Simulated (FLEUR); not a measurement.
# How all numerical settings together moves the magnetism of CeCoSi

Wanted: the cheapest choice of all numerical settings together that holds the magnetic results of CeCoSi.

Program: FLEUR MaX-R8.1. Level of theory: PBE with U = 6 eV on Ce f; all-electron FLAPW, Dirac cores, scalar-relativistic bands. Results are calculated unless marked as measured.

### 1. The starting structure

Symmetry: P4/nmm, No. 129, tetragonal system. Conventional cell: a = 4.024 Å, b = 4.024 Å, c = 6.843 Å, α = 90.00°, β = 90.00°, γ = 90.00°. Ce has 4 Co at 2.96 Å and 6 Si at 3.02 to 3.52 Å nearest. Co has 4 Si at 2.32 Å and 4 Co at 2.85 Å and 4 Ce at 2.96 Å nearest. Si has 4 Co at 2.32 Å and 6 Ce at 3.02 to 3.52 Å nearest. Farther neighbours are not listed.

Structure file:

```
Ce Co Si
1.0
     4.02433    0.00000    0.00000
     0.00000    4.02433    0.00000
     0.00000    0.00000    6.84343
Ce Co Si
2 2 2
Direct
  0.00000 0.50000 0.31677
  0.50000 0.00000 0.68323
  0.00000 0.00000 0.00000
  0.50000 0.50000 0.00000
  0.00000 0.50000 0.83063
  0.50000 0.00000 0.16937
```

The cell comes from a database of computed structures and need not be the stable phase.

### 2. Rung 1 (Kmax 2.86 1/bohr, mesh 4×4×2), start ferro ++++

Kmax, the angular cutoffs and the mesh rise along the ladder, not all at every rung.

The file n_mmp_mat seeds the f occupations with whole cubic orbitals by Hund's first rule, so that the U acts from the first pass. inpgen writes inp.xml from crystal.txt; cutoffs, mixing, functional, smearing and local orbitals are then set in the file. The k list default-1 (kpts.xml, not shown) is a Γ-centred 4×4×2 mesh; where the ranks do not divide the number of points, some are split in two of half the weight.

The input, inp.xml:

```
<?xml version="1.0" encoding="UTF-8" standalone="no"?>
<fleurInput fleurInputVersion="0.39">
   <comment>
      CeCoSi
   </comment>
   <calculationSetup>
      <cutoffs Kmax="2.86" Gmax="8.6" GmaxXC="8.6" numbands="0"/>
      <scfLoop itmax="130" minDistance="0.0001" maxIterBroyd="15" imix="Anderson" alpha="0.05" precondParam="0.0" spinf="2.0" sdNocoIR="T"/>
      <coreElectrons ctail="T" frcor="F" kcrel="0" coretail_lmax="0"/>
      <xcFunctional name="pbe" relativisticCorrections="F"/>
      <magnetism jspins="2"/>
      <soc l_soc="F" theta="0.0" phi="0.0" spav="F"/>
      <expertModes spex="0" secvar="F"/>
      <geometryOptimization l_f="F" forcealpha="1.0" forcemix="BFGS" epsdisp="0.00001" epsforce="0.00001"/>
      <ldaU l_linMix="F" mixParam="0.05" spinf="1.0"/>
   </calculationSetup>
   <cell>
      <bzIntegration valenceElectrons="66.0" mode="hist" fermiSmearingEnergy="0.00293995">
         <kPointListSelection listName="default-1"/>
         <xi:include xmlns:xi="http://www.w3.org/2001/XInclude" href="kpts.xml"> </xi:include>
      </bzIntegration>
      <xi:include xmlns:xi="http://www.w3.org/2001/XInclude" href="sym.xml"> </xi:include>
      <bulkLattice scale="1.0">
         <bravaisMatrix>
            <row-1>    7.6048860703542154     0.0000000000000000     0.0000000000000000</row-1>
            <row-2>    0.0000000000000000     7.6048860703542154     0.0000000000000000</row-2>
            <row-3>    0.0000000000000000     0.0000000000000000    12.9322113441523481</row-3>
         </bravaisMatrix>
      </bulkLattice>
   </cell>
   <atomSpecies>
      <species name="Cerium (Ce1.000" element="Ce" atomicNumber="58">
         <mtSphere radius="2.8" gridPoints="925" logIncrement="0.014"/>
         <atomicCutoffs lmax="6" lnonsphr="4"/>
         <electronConfig flipSpins="F">
            <coreConfig>(1s1/2) (2s1/2) (2p1/2) (2p3/2) (3s1/2) (3p1/2) (3p3/2) (4s1/2) (3d3/2) (3d5/2) (4p1/2) (4p3/2) (4d3/2) (4d5/2)</coreConfig>
            <valenceConfig>(5s1/2) (5p1/2) (5p3/2) (6s1/2) (5d3/2) (5d5/2) (4f5/2) (4f7/2)</valenceConfig>
            <stateOccupation state="(5d3/2)" spinUp="0.2" spinDown="0.2"/>
            <stateOccupation state="(5d5/2)" spinUp="0.3" spinDown="0.3"/>
            <stateOccupation state="(4f5/2)" spinUp="0.4285714285714" spinDown="0.0"/>
            <stateOccupation state="(4f7/2)" spinUp="0.5714285714286" spinDown="0.0"/>
         </electronConfig>
         <energyParameters s="6" p="6" d="5" f="4"/>
         <ldaU l="3" U="6.0" J="0.0" l_amf="F"/>
         <lo type="SCLO" l="0" n="5" eDeriv="0"/>
         <lo type="SCLO" l="1" n="5" eDeriv="0"/>
      </species>
      <species name="Cobalt (Co2.001" element="Co" atomicNumber="27">
         <mtSphere radius="2.59" gridPoints="857" logIncrement="0.014"/>
         <atomicCutoffs lmax="6" lnonsphr="4"/>
         <electronConfig flipSpins="F">
            <coreConfig>(1s1/2) (2s1/2) (2p1/2) (2p3/2)</coreConfig>
            <valenceConfig>(3s1/2) (3p1/2) (3p3/2) (4s1/2) (3d3/2) (3d5/2)</valenceConfig>
            <stateOccupation state="(3d3/2)" spinUp="1.5005" spinDown="1.2995"/>
            <stateOccupation state="(3d5/2)" spinUp="3.0" spinDown="1.2"/>
         </electronConfig>
         <energyParameters s="4" p="4" d="3" f="4"/>
         <lo type="SCLO" l="0" n="3" eDeriv="0"/>
         <lo type="SCLO" l="1" n="3" eDeriv="0"/>
      </species>
      <species name="Silicon (Si)" element="Si" atomicNumber="14">
         <mtSphere radius="1.69" gridPoints="559" logIncrement="0.02"/>
         <atomicCutoffs lmax="6" lnonsphr="4"/>
         <electronConfig flipSpins="F">
            <coreConfig>(1s1/2) (2s1/2) (2p1/2) (2p3/2)</coreConfig>
            <valenceConfig>(3s1/2) (3p1/2) (3p3/2)</valenceConfig>
            <stateOccupation state="(3p1/2)" spinUp="0.333333" spinDown="0.333333"/>
            <stateOccupation state="(3p3/2)" spinUp="0.666667" spinDown="0.666667"/>
         </electronConfig>
         <energyParameters s="3" p="3" d="3" f="4"/>
      </species>
   </atomSpecies>
   <atomGroups>
      <atomGroup species="Cerium (Ce1.000">
         <relPos label="                   1">-1.000/4.000 1.000/4.000 .3167680400</relPos>
         <relPos label="                   2">1.000/4.000 -1.000/4.000 -.3167680400</relPos>
         <force calculate="T" relaxXYZ="TTT"/>
      </atomGroup>
      <atomGroup species="Cobalt (Co2.001">
         <relPos label="                   3">-1.000/4.000 -1.000/4.000 .0000000000</relPos>
         <relPos label="                   4">1.000/4.000 1.000/4.000 .0000000000</relPos>
         <force calculate="T" relaxXYZ="TTT"/>
      </atomGroup>
      <atomGroup species="Silicon (Si)">
         <relPos label="                   5">-1.000/4.000 1.000/4.000 -.1693653100</relPos>
         <relPos label="                   6">1.000/4.000 -1.000/4.000 .1693653100</relPos>
         <force calculate="T" relaxXYZ="TTT"/>
      </atomGroup>
   </atomGroups>
   <output dos="F" band="F" slice="F">
      <bandDOS minEnergy="-.5*Htr" maxEnergy="0.5*Htr" sigma="0.015" storeEVData="T"/>
      <plotting iplot="0" polar="F">
         <plot TwoD="T" vec1="  1.0  0.0  0.0" vec2="  0.0  1.0  0.0" vec3="  0.0  0.0  1.0" zero="  0.0  0.0  0.0" file="plot"/>
      </plotting>
      <moessbauerParams electricFieldGradient="F" isomerShift="F" coreHyperfine="F" valenceHyperfine="F"/>
   </output>
</fleurInput>
```

The input, crystal.txt:

```
CeCoSi
&input film=F cartesian=F /
4.02433240000  0.00000000000  0.00000000000
0.00000000000  4.02433240000  0.00000000000
0.00000000000  0.00000000000  6.84343153000
1.8897261246
1.0 1.0 1.0

6
58 0.00000000000  0.50000000000  0.31676804000 : 1.000
58 0.50000000000  0.00000000000  0.68323196000 : 1.000
27 0.00000000000  0.00000000000  0.00000000000 : 2.001
27 0.50000000000  0.50000000000  0.00000000000 : 2.001
14 0.00000000000  0.50000000000  0.83063469000
14 0.50000000000  0.00000000000  0.16936531000

&kpt div1=4 div2=4 div3=2 gamma=T /
```

Command:

```sh
$ OMP_NUM_THREADS=1 inpgen -f crystal.txt > inpgen.log  # inp.xml is then edited as shown
$ OMP_NUM_THREADS=2 mpirun -n 4 fleur_MPI > fleur.log
```

What it wrote:

```text
Welcome to FLEUR        (www.flapw.de)
      MaX-Release 8.1          (www.max-centre.eu)

 ========== k-point set info ==========
 Selected k-point list: default-1
 k-point list type: mesh
 4 x 4 x 2
 Number of k points: 12

 ------------Calculation Setup---------------------------
 Number of MPI-tasks      :            4
 Number of PE/node        :            4
 Number of OMP-threads    :            2
 k-points in parallel     :            4
 pe's per k-point         :            1
 No of k-point loops      :            3
 Eigenvalue solver        :       lapack
 Number of basis functions:          338
 Approximate size of matrices (H+S) per k-point:         0.002 GB
 --------------------------------------------------------
 Iteration:     1   Distance:      28.06345095 me/bohr^3
 Iteration:     2   Distance:      22.83332276 me/bohr^3
 Iteration:     3   Distance:      21.41665637 me/bohr^3
 Iteration:     4   Distance:      17.23581838 me/bohr^3
 Iteration:     5   Distance:      18.40494179 me/bohr^3
 Iteration:     6   Distance:       8.60643572 me/bohr^3
 Iteration:     7   Distance:      10.33009262 me/bohr^3
 Iteration:     8   Distance:       6.87552362 me/bohr^3
 Iteration:     9   Distance:       7.00791957 me/bohr^3
 Iteration:    10   Distance:       3.69188861 me/bohr^3
[... 15 iterations left out ...]
 Iteration:    26   Distance:       0.00649689 me/bohr^3
 Iteration:    27   Distance:       0.00666200 me/bohr^3
 Iteration:    28   Distance:       0.00175457 me/bohr^3
 Iteration:    29   Distance:       0.00111558 me/bohr^3
 Iteration:    30   Distance:       0.00107710 me/bohr^3
 Iteration:    31   Distance:       0.00103492 me/bohr^3
 Iteration:    32   Distance:       0.00064016 me/bohr^3
 Iteration:    33   Distance:       0.00025717 me/bohr^3
 Iteration:    34   Distance:       0.00013412 me/bohr^3
 Iteration:    35   Distance:       0.00005737 me/bohr^3

 ********************************************************************
 Run finished successfully
 Stop message:
   all done
 ********************************************************************

--- out.xml (last complete iteration) ---
<iteration numberForCurrentRun="   35" overallNumber="   35">
         [... left out ...]
         <bandgap value="0.0055611533" units="eV"/>
         <sumValenceSingleParticleEnergies value="-32.3510435784" units="Htr"/>
         <FermiEnergy value="0.3530538205" units="Htr"/>
         <valenceDensity>
            <mtCharges spin="1">
               <mtCharge atomType="1" total="5.4260000" s="1.0471219" p="2.8624555" d="0.5061585" f="1.0063996"/>
               <mtCharge atomType="2" total="8.7901246" s="1.3139085" p="3.3786976" d="4.0673577" f="0.0237347"/>
               <mtCharge atomType="3" total="0.5236001" s="0.2423091" p="0.2619228" d="0.0179785" f="0.0011315"/>
            </mtCharges>
            <mtCharges spin="2">
               <mtCharge atomType="1" total="4.4064874" s="1.0454268" p="2.8548701" d="0.4597968" f="0.0425928"/>
               <mtCharge atomType="2" total="8.4086706" s="1.3066172" p="3.3845436" d="3.6878512" f="0.0233627"/>
               <mtCharge atomType="3" total="0.5290315" s="0.2442460" p="0.2648946" d="0.0185198" f="0.0011369"/>
            </mtCharges>
            <spinDependentCharge spin="1" total="34.4442164" interstitial="4.9647670" mtSpheres="29.4794494"/>
            <spinDependentCharge spin="2" total="31.5557836" interstitial="4.8674046" mtSpheres="26.6883790"/>
            <totalCharge value="65.9999999999"/>
         </valenceDensity>
         [... left out ...]
         <magneticMomentsInMTSpheres units="muBohr">
            <globalMagMoment atomType="1" vec="0.00000   0.00000   1.01951"/>
            <localMagMoment atomType="1" vec="0.00000   0.00000   1.01951"/>
            <globalMagMoment atomType="2" vec="0.00000   0.00000   0.38145"/>
            <localMagMoment atomType="2" vec="0.00000   0.00000   0.38145"/>
            <globalMagMoment atomType="3" vec="0.00000   0.00000  -0.00543"/>
            <localMagMoment atomType="3" vec="0.00000   0.00000  -0.00543"/>
         </magneticMomentsInMTSpheres>
         [... left out ...]
         <totalEnergy value="   -21097.8073748632" units="Htr">
            <sumOfEigenvalues value="   -12853.6494731815">
               <coreElectrons value="-12821.2984296031"/>
               <valenceElectrons value="-32.3510435784"/>
            </sumOfEigenvalues>
            <densityCoulombPotentialIntegral value="-34528.4214570229"/>
            <densityEffectivePotentialIntegral value="-35287.1242102022"/>
            <chargeDenXCDenIntegral value="-582.0307311878"/>
            <FockExchangeEnergyValence value="0.0000000000"/>
            <FockExchangeEnergyCore value="0.0000000000"/>
         [... left out ...]
            <dftUCorrection value="-0.2068194172"/>
            <tkbTimesEntropy value="0.0034219066"/>
            <freeEnergy value="-21097.8107967699"/>
            <extrapolationTo0K value="-21097.8090858165"/>
         </totalEnergy>
         [... left out ...]
         <ldaUDensityMatrixConvergence>
            <distance spin="1" distance="0.000000"/>
            <distance spin="2" distance="0.000000"/>
         </ldaUDensityMatrixConvergence>
         <densityConvergence units="me/bohr^3">
            <chargeDensity spin="1" distance="0.0000437620"/>
            <chargeDensity spin="2" distance="0.0000363758"/>
            <overallChargeDensity distance="0.0000564420"/>
            <spinDensity distance="0.0000573666"/>
         </densityConvergence>
      </iteration>
```

It took 14 s on 4 MPI ranks of Arm Neoverse V2, shared host; peak memory 0.21 GiB; 63 s of CPU time.

Spin moment in the muffin-tin sphere by atom:

```csv
atom,spin moment in the muffin-tin sphere (μB)
Ce1,1.02
Ce2,1.02
Co3,0.38
Co4,0.38
Si5,-0.01
Si6,-0.01
```

This step gave:

```
free energy                                                       : -574100.6785 eV
program's band gap on this mesh (in a metal only a level spacing) : 0.005561 eV
magnetization                                                     : 2.888 μB
final state                                                       : ferromagnetic
```

After 35 cycles the largest moment stands at 1.02 μB.

(Continued in part 2 of 5.)

[Logs and program files are shortened in this print: banners, set-up blocks, solver, clock and traceback lines can be left out without a mark of their own.]

[Logs are printed without paths, hosts, clocks, repeated set-up lines and the standing remarks that a program may print on its own settings, such as how far it seeks lower states.]

[Hosts, paths, dates, database ids (printed as entryN), source tags and the programs' standing remarks are cut or masked in the printed files.]

[Where a cell is said to come from a database of computed structures, the database is the Materials Project.]
